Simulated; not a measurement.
Entries from a set of simulations; values are calculated unless marked as measured.

## BaTiO3 (P4mm): relaxing the cell for a phonon run

It takes space group P4mm (No. 99, tetragonal). The conventional cell has a = 3.927 Å, b = 3.927 Å, c = 3.975 Å, α = 90.00°, β = 90.00°, γ = 90.00°. Ba has 12 O at 2.75 to 2.83 Å nearest. Nearest to Ti lie 6 O at 1.86 to 2.12 Å. Nearest to O lie 2 Ti at 1.86 to 2.12 Å and 4 Ba at 2.78 Å. Nearest to O lie 2 Ti at 1.97 Å and 4 Ba at 2.75 to 2.83 Å. Farther neighbours and most contacts between anions are not listed.

```xyz
5
Lattice="3.9270 0.0000 0.0000 0.0000 3.9270 0.0000 0.0000 0.0000 3.9746" Properties=species:S:1:pos:R:3 pbc="T T T"
Ba    0.0000    0.0000    0.0043
Ti    1.9635    1.9635    1.9432
O     1.9635    1.9635    0.0879
O     1.9635    0.0000    2.0487
O     0.0000    1.9635    2.0487
```

```
method                                       : DFT LDA, scalar-relativistic, plane waves, PAW; PAW set soft_1
program                                      : unnamed code
settings of one run                          : cutoff 420 eV, 8×8×8 k-mesh, fixed occupations, PAW set soft 1
cost                                         : 4 runs, 67 s in all on 4 threads of Arm Neoverse V1, shared host (the runs of this entry)
notes                                        : The database entry behind the starting cell differs from later determinations by our own check (c/a about 0.6 % short). Spin-orbit coupling is left out, which can matter for the heavy elements here. The PAW files were made for PBE and serve the other functionals too.
space group after relaxation (within 0.01 Å) : P4mm
lattice constant a                           : 3.927 Å
lattice constant b                           : 3.927 Å
lattice constant c                           : 3.975 Å
volume per atom                              : 12.3 Å³
gap on the k-mesh                            : 1.85 eV
```

The largest force component left is 0.59 meV/Å and the pressure is 0.000 GPa, within the tolerances set. The cell now holds 12.26 Å³/atom. The relaxation keeps the symmetry of its start, so it says nothing on stability against lower symmetry.

[Logs are printed without paths, hosts, clocks, repeated set-up lines and the standing remarks that a program may print on its own settings, such as how far it seeks lower states.]

[Hosts, paths, dates, database ids (printed as entryN), source tags and the programs' standing remarks are cut or masked in the printed files.]
